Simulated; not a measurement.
**Magnetic state of MnO2 from several starts**

A self-consistent run ends on one state, which hangs on the start. Several orders of MnO2 are therefore started and their energies compared.

Program: an electronic-structure code. Level of theory: r²SCAN with U = 2 eV on Mn d; plane-wave spin-polarised DFT, collinear, default PAW files, self-consistent single point. Results are calculated unless marked as measured.

In doubt: warnings of the run leave room for a lower electronic state (step 2), so energies may not be the lowest and differences between runs may mislead.

### Step 1. The starting structure

It takes space group Pnnm (No. 58, orthorhombic). Conventional cell: a = 4.331 Å, b = 4.462 Å, c = 2.862 Å, α = 90.00°, β = 90.00°, γ = 90.00°. Nearest to Mn lie 6 O at 1.88 to 1.90 Å. Nearest to O lie 3 Mn at 1.88 to 1.90 Å. Farther neighbours and most contacts between anions are not listed.

Coordinates:

```cif
data_structure
_symmetry_space_group_name_H-M 'P 1'
_symmetry_Int_Tables_number 1
_cell_length_a 4.3306
_cell_length_b 4.4623
_cell_length_c 2.8625
_cell_angle_alpha 90.000
_cell_angle_beta 90.000
_cell_angle_gamma 90.000
_cell_volume 55.32
loop_
_atom_site_label
_atom_site_type_symbol
_atom_site_fract_x
_atom_site_fract_y
_atom_site_fract_z
_atom_site_occupancy
Mn1 Mn 0.00000 0.00000 0.00000 1
Mn2 Mn 0.50000 0.50000 0.50000 1
O3 O 0.78601 0.17704 0.50000 1
O4 O 0.71399 0.67704 0.00000 1
O5 O 0.28601 0.32296 0.00000 1
O6 O 0.21399 0.82296 0.50000 1
```

### Step 2. Order 1, typed as ferro ++

The first start has every moment pointing the same way.

Input file input.yaml:

```yaml
crystal:
  lattice:
    - [4.33057597, 0.0, 0.0]
    - [0.0, 4.46231267, 0.0]
    - [0.0, 0.0, 2.8624768]
  atoms:
    - { symbol: Mn, position: [0.0, 0.0, 0.0], spin: 4.5 }
    - { symbol: Mn, position: [0.5, 0.5, 0.5], spin: 4.5 }
    - { symbol: O, position: [0.78600764, 0.17703733, 0.5] }
    - { symbol: O, position: [0.71399236, 0.67703733, 0.0] }
    - { symbol: O, position: [0.28600764, 0.32296267, 0.0] }
    - { symbol: O, position: [0.21399236, 0.82296267, 0.5] }
magnetization:
  spin_polarized: true
kpoints:
  mp_grid: { grid: [6, 6, 8] }
hamiltonian:
  xc: r2scan
  hubbard:
    sites: [{ species: Mn, l: d, u_eff: 2.0 }]
    projectors: ortho-atomic
scf:
  occupations: { method: fermi_dirac, width: 0.05 }
checkpoint:
  write: ground.run
  compress: false
  write_wavefunctions: false
  write_every: 100000
```

Launch:

```console
$ dft run input.yaml --threads 4 --pin off --max-ram 8192MiB --backend cpu --events-out ev --progress --plain --runs-dir out
```

Numbers of over 12 decimals in the logs are rounded to 6 here.

Log:

```text
Engine: dft, x86_64-unknown-linux-gnu
Pseudopotentials: kind: paw
Pseudopotential: Mn, paw, valence charge 15, recommended cutoff 500 eV (meta_gga), Mn.paw
Pseudopotential: O, paw, valence charge 6, recommended cutoff 500 eV (meta_gga), O.paw
Functional definition: r2SCAN
  parameter k0 = 0.174
  parameter k1 = 0.065
  parameter a1 = 4.9479
  exchange = r2scan_x(k0 = k0, k1 = k1, a1 = a1)
  correlation = r2scan_c
Crystal: 6 atoms, lattice volume = 55.316 Å³
Basis set: ecut = 500 eV, 1429 PW (Γ), exchange–correlation on 128×144×96 points (64 copies of the dense FFT grid, shifted against one another)
Bands: 38, of which v1, the nominal top of the filled ones, is band 27 counted from 1 (26 counted from 0)
Symmetry: 8 space group operations
Space group: Pnnm (ITA 58), of the structure as read, at distance tolerance 3.8e-5 Å
Magnetic group: BNS 58.393 (UNI 491), of the structure as read, at distance tolerance 3.8e-5 Å
k-points: 80 of 288
Non-local potential: Mn, projectors of the file, l = 0: 3, l = 1: 2, l = 2: 3, l = 3: 1
Non-local potential: O, projectors of the file, l = 0: 2, l = 1: 2, l = 2: 1
PAW form: soft (Blöchl's): semilocal exchange-correlation on the pseudo side does not see the compensation charge
PAW frozen core: Mn, regenerated for the run's functional (the file was generated under x = pbe(κ = 0.804, μ = 0.219515), c = pbe(β = 0.066725))
PAW frozen core: O, regenerated for the run's functional (the file was generated under x = pbe(κ = 0.804, μ = 0.219515), c = pbe(β = 0.066725))
PAW one-centre angular grid: Mn, 590 points (default); XC on 160 Gauss nodes
PAW one-centre angular grid: O, 302 points (default); XC on 160 Gauss nodes
Initial density: superposition of atomic densities (chi_scale 0.1, normalization cell, long waves kept (reshape's long-wave potential 0.00 eV rms))
Starting moments: Σ|m| = 9 μB on 2 of 6 sites
Initial wavefunctions: pseudopotential atomic-orbital guess
Functional: x = r2scan, c = r2scan; τ floored in thin density (d = 2e-4 eV/Å³)
SCF iter   1: F=—  HF=-10077.971492 eV  |F-HF|=—  |Δ(HF+E_count)|=         —  Δρ=1.06e-1 (↑6.86e-2 ↓1.06e-1)  dr2=1.13e1  dr2_τ=1.68e-1  dr2_m=1.19e0  M=6.249 μB ∫|m|=8.058 μB  β_m=0.30  ethr=3.10e-3  ⟨swp⟩=5.8  Hψ=22381  notcnv=0
preconditioner: auto → Kerker (q_TF=auto, 2.717 Å⁻¹)  [metal: Δε(μ)=0.017 eV  Ē_g=14.028 eV  σ=0.050 eV  W_gap=0.09  n_scr=18 (ndim 8)  ℏωp=30.8 eV  f_vac=0.000  D(μ)=3.89/eV (n_scr^D=38)]
spin=Collinear: Kerker preconditioning applied to the charge; magnetization (m = ρ↑ − ρ↓) channel mixes plain (no charge-response kernel on spin).
SCF iter   2: F=—  HF=-10078.446419 eV  |F-HF|=—  |Δ(HF+E_count)|=   4.75e-1  Δρ=5.71e-2 (↑5.48e-2 ↓5.71e-2)  dr2=9.89e-1  dr2_τ=7.90e-2  dr2_m=1.24e0  M=6.001 μB ∫|m|=7.844 μB  β_m=0.30  ethr=3.10e-3  ⟨swp⟩=3.4  Hψ=13692  notcnv=0  defer=453  κ⁻¹=1.0e0(r=1)
SCF iter   3: F=—  HF=-10079.612884 eV  |F-HF|=—  |Δ(HF+E_count)|=    1.17e0  Δρ=4.49e-2 (↑4.49e-2 ↓4.15e-2)  dr2=5.88e-1  dr2_τ=3.19e-2  dr2_m=7.29e-1  M=6.000 μB ∫|m|=7.698 μB  β_m=0.30  ethr=1.83e-3  ⟨swp⟩=2.0  Hψ=7557  notcnv=0  defer=501  κ⁻¹=5.5e-3(r=2)
SCF iter   4: F=—  HF=-10080.383418 eV  |F-HF|=—  |Δ(HF+E_count)|=   7.71e-1  Δρ=2.98e-2 (↑2.98e-2 ↓2.91e-2)  dr2=7.96e-2  dr2_τ=1.71e-2  dr2_m=4.08e-1  M=6.000 μB ∫|m|=7.567 μB  β_m=0.30  ethr=1.09e-3  ⟨swp⟩=2.8  Hψ=11027  notcnv=0  defer=501  κ⁻¹=1.5e-4(r=3)
SCF iter   5: F=—  HF=-10080.676263 eV  |F-HF|=—  |Δ(HF+E_count)|=   2.93e-1  Δρ=3.36e-2 (↑3.36e-2 ↓1.92e-2)  dr2=1.33e-1  dr2_τ=9.24e-3  dr2_m=3.41e-1  M=6.000 μB ∫|m|=7.389 μB  β_m=0.30  ethr=1.47e-4  ⟨swp⟩=2.4  Hψ=10792  notcnv=0  defer=508  κ⁻¹=5.9e-5(r=4)
SCF iter   6: F=—  HF=-10080.837027 eV  |F-HF|=—  |Δ(HF+E_count)|=   1.61e-1  Δρ=1.94e-2 (↑1.94e-2 ↓1.92e-2)  dr2=1.62e-3  dr2_τ=6.13e-3  dr2_m=1.88e-1  M=6.000 μB ∫|m|=7.317 μB  β_m=0.30  ethr=1.47e-4  ⟨swp⟩=2.5  Hψ=10750  notcnv=0  defer=532  κ⁻¹=3.3e-5(r=5)
SCF iter   7: F=—  HF=-10080.940916 eV  |F-HF|=—  |Δ(HF+E_count)|=   1.04e-1  Δρ=1.68e-2 (↑1.68e-2 ↓1.59e-2)  dr2=1.38e-3  dr2_τ=3.85e-3  dr2_m=1.35e-1  M=6.000 μB ∫|m|=7.223 μB  β_m=1.20  ethr=2.99e-6  ⟨swp⟩=2.0  Hψ=12039  notcnv=0  defer=532
Mixer restart at iter 7: flushing history
spin-set hold released at iteration 7 (site moments contracting): the magnetisation degrees of freedom join the quasi-Newton model from the next iteration; the mixer history was flushed
SCF iter   8: F=—  HF=-10081.012597 eV  |F-HF|=—  |Δ(HF+E_count)|=   7.17e-2  Δρ=3.65e-3 (↑3.65e-3 ↓2.26e-3)  dr2=4.82e-3  dr2_τ=4.01e-4  dr2_m=3.16e-3  M=6.000 μB ∫|m|=7.098 μB  β_m=1.20  ethr=2.56e-6  ⟨swp⟩=3.3  Hψ=12834  notcnv=0  defer=534  κ⁻¹=1.0e0(r=1)
SCF iter   9: F=—  HF=-10081.058144 eV  |F-HF|=—  |Δ(HF+E_count)|=   4.55e-2  Δρ=3.47e-3 (↑3.47e-3 ↓1.84e-3)  dr2=2.42e-3  dr2_τ=1.67e-4  dr2_m=3.02e-3  M=6.001 μB ∫|m|=7.004 μB  β_m=1.20  ethr=2.56e-6  ⟨swp⟩=2.0  Hψ=11404  notcnv=0  defer=534  κ⁻¹=1.8e-2(r=2)
SCF iter  10: F=—  HF=-10081.136932 eV  |F-HF|=—  |Δ(HF+E_count)|=   7.88e-2  Δρ=1.11e-3 (↑1.08e-3 ↓1.11e-3)  dr2=5.29e-4  dr2_τ=1.85e-5  dr2_m=1.83e-4  M=6.002 μB ∫|m|=6.738 μB  β_m=1.20  ethr=2.56e-6  ⟨swp⟩=2.7  Hψ=12207  notcnv=0  defer=536  κ⁻¹=4.9e-3(r=3)
SCF iter  11: F=—  HF=-10081.156314 eV  |F-HF|=—  |Δ(HF+E_count)|=   1.94e-2  Δρ=1.05e-3 (↑1.05e-3 ↓8.24e-4)  dr2=2.97e-4  dr2_τ=1.17e-5  dr2_m=2.03e-4  M=6.002 μB ∫|m|=6.639 μB  β_m=1.20  ethr=9.80e-7  ⟨swp⟩=2.0  Hψ=11800  notcnv=0  defer=546  κ⁻¹=3.5e-3(r=4)
SCF iter  12: F=—  HF=-10081.163207 eV  |F-HF|=—  |Δ(HF+E_count)|=   6.89e-3  Δρ=5.60e-4 (↑5.60e-4 ↓5.29e-4)  dr2=1.44e-4  dr2_τ=4.26e-6  dr2_m=2.50e-5  M=6.002 μB ∫|m|=6.580 μB  β_m=1.20  ethr=5.50e-7  ⟨swp⟩=2.0  Hψ=11008  notcnv=0  defer=546  κ⁻¹=3.2e-4(r=5)
SCF iter  13: F=—  HF=-10081.167438 eV  |F-HF|=—  |Δ(HF+E_count)|=   4.23e-3  Δρ=1.66e-4 (↑1.59e-4 ↓1.66e-4)  dr2=1.80e-5  dr2_τ=3.08e-7  dr2_m=1.81e-6  M=6.001 μB ∫|m|=6.546 μB  β_m=1.20  ethr=2.67e-7  ⟨swp⟩=2.3  Hψ=10810  notcnv=0  defer=546  κ⁻¹=6.1e-5(r=6)
SCF iter  14: F=—  HF=-10081.167635 eV  |F-HF|=—  |Δ(HF+E_count)|=   1.97e-4  Δρ=8.06e-5 (↑7.76e-5 ↓8.06e-5)  dr2=9.78e-6  dr2_τ=9.09e-8  dr2_m=1.26e-7  M=6.001 μB ∫|m|=6.540 μB  β_m=1.20  ethr=3.34e-8  ⟨swp⟩=2.0  Hψ=9962  notcnv=0  defer=549  κ⁻¹=2.2e-5(r=7)
SCF iter  15: F=—  HF=-10081.167640 eV  |F-HF|=—  |Δ(HF+E_count)|=   4.47e-6  Δρ=5.77e-5 (↑5.77e-5 ↓5.18e-5)  dr2=4.45e-6  dr2_τ=5.88e-8  dr2_m=2.86e-8  M=6.001 μB ∫|m|=6.538 μB  β_m=1.20  ethr=1.81e-8  ⟨swp⟩=2.4  Hψ=8967  notcnv=0  defer=549  κ⁻¹=6.0e-6(r=8)
SCF iter  16: F=—  HF=-10081.167642 eV  |F-HF|=—  |Δ(HF+E_count)|=   2.83e-6  Δρ=1.96e-5 (↑1.72e-5 ↓1.96e-5)  dr2=3.85e-7  dr2_τ=8.81e-9  dr2_m=4.50e-9  M=6.001 μB ∫|m|=6.539 μB  β_m=1.20  ethr=8.23e-9  ⟨swp⟩=2.3  Hψ=9278  notcnv=0  defer=549  κ⁻¹=3.5e-6(r=8)
SCF iter  17: F=—  HF=-10081.167643 eV  |F-HF|=—  |Δ(HF+E_count)|=   6.44e-7  Δρ=1.39e-5 (↑1.39e-5 ↓1.34e-5)  dr2=2.10e-7  dr2_τ=4.30e-9  dr2_m=4.22e-9  M=6.001 μB ∫|m|=6.539 μB  β_m=1.20  ethr=7.14e-10  ⟨swp⟩=2.0  Hψ=8195  notcnv=0  defer=550  κ⁻¹=2.8e-6(r=8)
SCF iter  18: F=-10081.167643 eV  HF=-10081.167643 eV  |F-HF|=4.91e-9  |Δ(HF+E_count)|=   3.51e-7  Δρ=5.79e-6 (↑4.94e-6 ↓5.79e-6)  dr2=4.62e-8  dr2_τ=6.07e-10  dr2_m=1.92e-9  M=6.001 μB ∫|m|=6.539 μB  ethr=1.85e-10  ⟨swp⟩=1.5  Hψ=16231  notcnv=0
SCF 1 converged in 18 iterations: F = -10081.167643 eV  dr2 = 4.62e-8
  greatest PAW one-centre occupation: 1.000 electrons in one spin orbital (limit 2), on the Mn atom at site 1 (counted from 0), in its partial waves of l = 1
WARN: an SCF from antiferromagnetic starting moments (-4.50, 4.50, 0.00, 0.00, 0.00, 0.00 Bohr magnetons, atom by atom) was not made, by what the run has read of turns of its moments that order reads lower: the deck asks for what bars it, or types moments that do (magnetization.spin_polarized, in the input reference, names some of the keys), or the run goes by scf.lower_state_search: light, the default, which as a rule tries one only behind a close that has lost an order of both signs, or on which an open d or half-filled 4f shell of a PAW file has lost a moment that was set nearer to Hund's than to what is left; [rest of the remark cut]
this state was not tested for a lower state beside it, because the mixer in use, unlike msr1, does not test its closes by its own steps (another_mixer; see scf.mixing.algorithm and scf.lower_state_search)
SCF converged after 18 iterations
Magnetization: 6.0014 μB (30.0007 up, 23.9993 down)
Absolute magnetization: 6.5684 μB (∫|ρ↑−ρ↓|, with the PAW one-centre terms)
Spin contamination: 0.1284 ħ² per cell (⟨S²⟩ above its minimum at these occupations)
Per-site moments (μB) at R_I (Å): [(2.625652, 0.775163), (2.625652, 0.775163), (-0.011918, 0.775163), (-0.011918, 0.775163), (-0.011918, 0.775163), (-0.011918, 0.775163)]
Free energy (F): -10081.167643 eV
Harris-Foulkes:  -10081.167643 eV  (|F-HF|=4.91e-9)
Internal energy: -10081.167331 eV  (E = F + TS)
E sigma→0 (E₀):  -10081.167487 eV
Entropy (-TS):   -0.000312 eV (-0.052 meV/atom)
Fermi energy:    10.337862 eV
--- Per-component energies (eV) ---
  E_band       = -652.835900
  E_kinetic    = 1302.269021
  E_local      = -5423.105081  (includes V_loc(G=0)·N_el)
  E_nonlocal   = 664.613572
  E_hartree    = 2127.653954
  E_xc         = -512.742835
  E_vxc        = -744.167994  (∫ρ·V_xc dr)
  E_hubbard    = 2.622501  (on-site DFT+U / exact-exchange correction)
  E_vhub       = -4.896309  (the Hubbard potential's part of the band-sum identity)
  E_paw        = -3247.760961  (= ΣΔE_a)
  E_vpaw       = -751.294488  (= ΣTr[D̂ρ^β])
  E_aug_tail   = 0.003988  (compensation charges beyond the density's cutoff)
  E_vtau       = 48.428568  (kinetic-family band-sum trace: ∫τ·v_τ [+ j·A + Jᵃ·Aᵃ] dr)
  E_ewald      = -4994.027639
  E_core_change = -0.693850  (= ΣΔE_core)
  E_smearing   = -0.000312  (= −TS)
  E_closure    = 0.000000  (closes the sum)
  Σ components = -10081.167643   (vs F -10081.167643, Δ=0.00e0)
Occupation matrices written to <dir>
```

Wall time 12 s (4 threads of Intel Xeon Platinum 8488C (Sapphire Rapids), shared host); peak memory 0.81 GiB.

Reading the cycles: dr2 is the Hartree energy of the density residual (eV), the measure of convergence; HF is the Harris–Foulkes estimate of the energy, which meets the free energy F at convergence.

Site moment by atom:

```tsv
atom	site moment (μB)
Mn1	2.63
Mn2	2.63
O3	-0.01
O4	-0.01
O5	-0.01
O6	-0.01
```

The run ends ferromagnetic, with moments up to 2.63 μB.

### Step 3. Order 2, typed as antiferro q=(1/2,0,1/2) +−+−

Wavevectors q are in fractions of the reciprocal vectors of the first cell as typed.

Now an order with opposed moments, at the same cutoff and smearing.

To compare like with like, the orbital state of the lowest run so far is carried over.

The cell is doubled to 12 atoms to hold this order.

Input file input.yaml:

```yaml
crystal:
  lattice:
    - [8.66115194, 0.0, 0.0]
    - [0.0, 4.46231267, 0.0]
    - [4.33057597, 0.0, 2.8624768]
  atoms:
    - { symbol: Mn, position: [0.0, 0.0, 0.0], spin: 4.5 }
    - { symbol: Mn, position: [0.5, 0.0, 0.0], spin: -4.5 }
    - { symbol: Mn, position: [0.0, 0.5, 0.5], spin: 4.5 }
    - { symbol: Mn, position: [0.5, 0.5, 0.5], spin: -4.5 }
    - { symbol: O, position: [0.14300382, 0.17703733, 0.5] }
    - { symbol: O, position: [0.64300382, 0.17703733, 0.5] }
    - { symbol: O, position: [0.35699618, 0.67703733, 0.0] }
    - { symbol: O, position: [0.85699618, 0.67703733, 0.0] }
    - { symbol: O, position: [0.14300382, 0.32296267, 0.0] }
    - { symbol: O, position: [0.64300382, 0.32296267, 0.0] }
    - { symbol: O, position: [0.85699618, 0.82296267, 0.5] }
    - { symbol: O, position: [0.35699618, 0.82296267, 0.5] }
magnetization:
  spin_polarized: true
kpoints:
  mp_grid: { grid: [5, 5, 8] }
hamiltonian:
  xc: r2scan
  hubbard:
    occupation_matrices:
      a0_more:
        matrix:
          - [0.8614, 0.0, 0.0, -0.0225, 0.2039]
          - [0.0, 0.7298, 0.2369, 0.0, 0.0]
          - [0.0, 0.2369, 0.7723, 0.0, 0.0]
          - [-0.0225, 0.0, 0.0, 0.9895, 0.0355]
          - [0.2039, 0.0, 0.0, 0.0355, 0.6529]
      a0_less:
        matrix:
          - [0.1597, 0.0, 0.0, 0.0084, -0.1049]
          - [0.0, 0.26, -0.1075, 0.0, 0.0]
          - [0.0, -0.1075, 0.2385, 0.0, 0.0]
          - [0.0084, 0.0, 0.0, 0.1494, -0.0137]
          - [-0.1049, 0.0, 0.0, -0.0137, 0.2572]
      a1_more:
        matrix:
          - [0.8614, 0.0, 0.0, -0.0225, -0.2039]
          - [0.0, 0.7298, -0.2369, 0.0, 0.0]
          - [0.0, -0.2369, 0.7723, 0.0, 0.0]
          - [-0.0225, 0.0, 0.0, 0.9895, -0.0355]
          - [-0.2039, 0.0, 0.0, -0.0355, 0.6529]
      a1_less:
        matrix:
          - [0.1597, 0.0, 0.0, 0.0084, 0.1049]
          - [0.0, 0.26, 0.1075, 0.0, 0.0]
          - [0.0, 0.1075, 0.2385, 0.0, 0.0]
          - [0.0084, 0.0, 0.0, 0.1494, 0.0137]
          - [0.1049, 0.0, 0.0, 0.0137, 0.2572]
    sites:
      - { site: 0, l: d, u_eff: 2.0, starting_ns: [{ spin: up, occupation_matrix: a0_more }, { spin: down, occupation_matrix: a0_less }] }
      - { site: 1, l: d, u_eff: 2.0, starting_ns: [{ spin: up, occupation_matrix: a0_less }, { spin: down, occupation_matrix: a0_more }] }
      - { site: 2, l: d, u_eff: 2.0, starting_ns: [{ spin: up, occupation_matrix: a1_more }, { spin: down, occupation_matrix: a1_less }] }
      - { site: 3, l: d, u_eff: 2.0, starting_ns: [{ spin: up, occupation_matrix: a1_less }, { spin: down, occupation_matrix: a1_more }] }
    projectors: ortho-atomic
scf:
  occupations: { method: fermi_dirac, width: 0.05 }
  lower_state_search: "off"
checkpoint:
  write: ground.run
  compress: false
  write_wavefunctions: false
  write_every: 100000
```

Log:

```text
[...]
Crystal: 12 atoms, lattice volume = 110.631 Å³
Basis set: ecut = 500 eV, 2841 PW (Γ), exchange–correlation on 256×144×160 points (64 copies of the dense FFT grid, shifted against one another)
Bands: 76, of which v1, the nominal top of the filled ones, is band 54 counted from 1 (53 counted from 0)
Symmetry: 4 space group operations
[...]
k-points: 63 of 200
[...]
Starting moments: Σ|m| = 18 μB on 4 of 12 sites
Starting magnetic order: antiferromagnet; a translation exchanges its spin sublattices: spin-degenerate at every k-point
[...]
SCF iter   1: F=-20143.951407 eV  HF=-20156.266041 eV  |F-HF|=1.23e1  |Δ(HF+E_count)|=         —  Δρ=9.42e-2 (↑9.42e-2 ↓9.42e-2)  dr2=2.13e1  dr2_τ=3.47e-1  dr2_m=3.54e0  M=0.000 μB ∫|m|=14.368 μB  β_m=0.30  ethr=3.10e-3  ⟨swp⟩=5.1  Hψ=15254  notcnv=0  defer=476
[...]
SCF iter   2: F=-20161.032772 eV  HF=-20157.735438 eV  |F-HF|=3.30e0  |Δ(HF+E_count)|=    1.47e0  Δρ=6.52e-2 (↑6.52e-2 ↓6.52e-2)  dr2=2.47e0  dr2_τ=1.86e-1  dr2_m=3.33e0  M=0.000 μB ∫|m|=13.932 μB  β_m=0.30  ethr=3.10e-3  ⟨swp⟩=3.0  Hψ=10096  notcnv=0  defer=748  κ⁻¹=1.0e0(r=1)
[...]
spin=Collinear: Resta preconditioning applied to the charge; magnetization (m = ρ↑ − ρ↓) channel mixes plain (no charge-response kernel on spin).
SCF iter   3: F=-20161.777432 eV  HF=-20159.853658 eV  |F-HF|=1.92e0  |Δ(HF+E_count)|=    2.12e0  Δρ=4.80e-2 (↑4.80e-2 ↓4.80e-2)  dr2=1.11e0  dr2_τ=8.45e-2  dr2_m=1.86e0  M=0.000 μB ∫|m|=13.772 μB  β_m=0.30  ethr=2.29e-3  ⟨swp⟩=2.1  Hψ=6466  notcnv=0  defer=756  κ⁻¹=6.1e-3(r=2)
[...]
SCF iter  16: F=-20162.402413 eV  HF=-20162.402413 eV  |F-HF|=1.08e-8  |Δ(HF+E_count)|=   5.73e-7  Δρ=3.28e-6 (↑3.28e-6 ↓3.28e-6)  dr2=6.09e-9  dr2_τ=3.35e-10  dr2_m=6.73e-9  M=0.000 μB ∫|m|=12.479 μB  ethr=5.56e-11  ⟨swp⟩=3.0  Hψ=11844  notcnv=0
SCF 1 converged in 16 iterations: F = -20162.402413 eV  dr2 = 6.09e-9
[...]
SCF converged after 16 iterations
Magnetization: 0.0000 μB (54.0000 up, 54.0000 down)
Absolute magnetization: 12.5147 μB (∫|ρ↑−ρ↓|, with the PAW one-centre terms)
[...]
Per-site moments (μB) at R_I (Å): [(2.551297, 0.775163), (-2.551297, 0.775163), (2.551297, 0.775163), (-2.551297, 0.775163), (-0.013040, 0.775163), (0.013040, 0.775163), (0.013040, 0.775163), (-0.013040, 0.775163), (-0.013040, 0.775163), (0.013040, 0.775163), (-0.013040, 0.775163), (0.013040, 0.775163)]
Free energy (F): -20162.402413 eV
[...]
Internal energy: -20162.402411 eV  (E = F + TS)
E sigma→0 (E₀):  -20162.402412 eV
Entropy (-TS):   -0.000002 eV (-0.000 meV/atom)
Fermi energy:    10.574043 eV
[...]
--- Specified on-site occupations, and those of the state reported ---
  electrons in the specified blocks: 20.2828 specified, 20.3415 found
  site 1 (l=d) ↓: largest change of an orbital's occupation 0.0391; electrons 4.0059 specified, 3.9695 found; spectral distance 0.0276
[...]
site 0 (l=d) ↑: largest change of an orbital's occupation 0.0391; electrons 4.0059 specified, 3.9695 found; spectral distance 0.0276
[...]
Occupation matrices written to <dir>
```

The job ended after 21 s (4 threads; peak memory 1.7 GiB; 81 s of CPU time).

Site moment by atom:

```tsv
atom	site moment (μB)
Mn1	2.55
Mn2	-2.55
Mn3	2.55
Mn4	-2.55
O5	-0.01
O6	0.01
O7	0.01
O8	-0.01
O9	-0.01
O10	0.01
O11	-0.01
O12	0.01
```

The run ends antiferromagnetic, with moments up to 2.55 μB, 5.59 meV an atom below the first run in free energy.

(Part 1 of 2 ends here.)

[Logs and program files are shortened in this print: banners, set-up blocks, solver, clock and traceback lines can be left out without a mark of their own.]

[Logs are printed without paths, hosts, clocks, repeated set-up lines and the standing remarks that a program may print on its own settings, such as how far it seeks lower states.]

[Hosts, paths, dates, database ids (printed as entryN), source tags and the programs' standing remarks are cut or masked in the printed files.]

[Where a cell is said to come from a database of computed structures, the database is the Materials Project.]
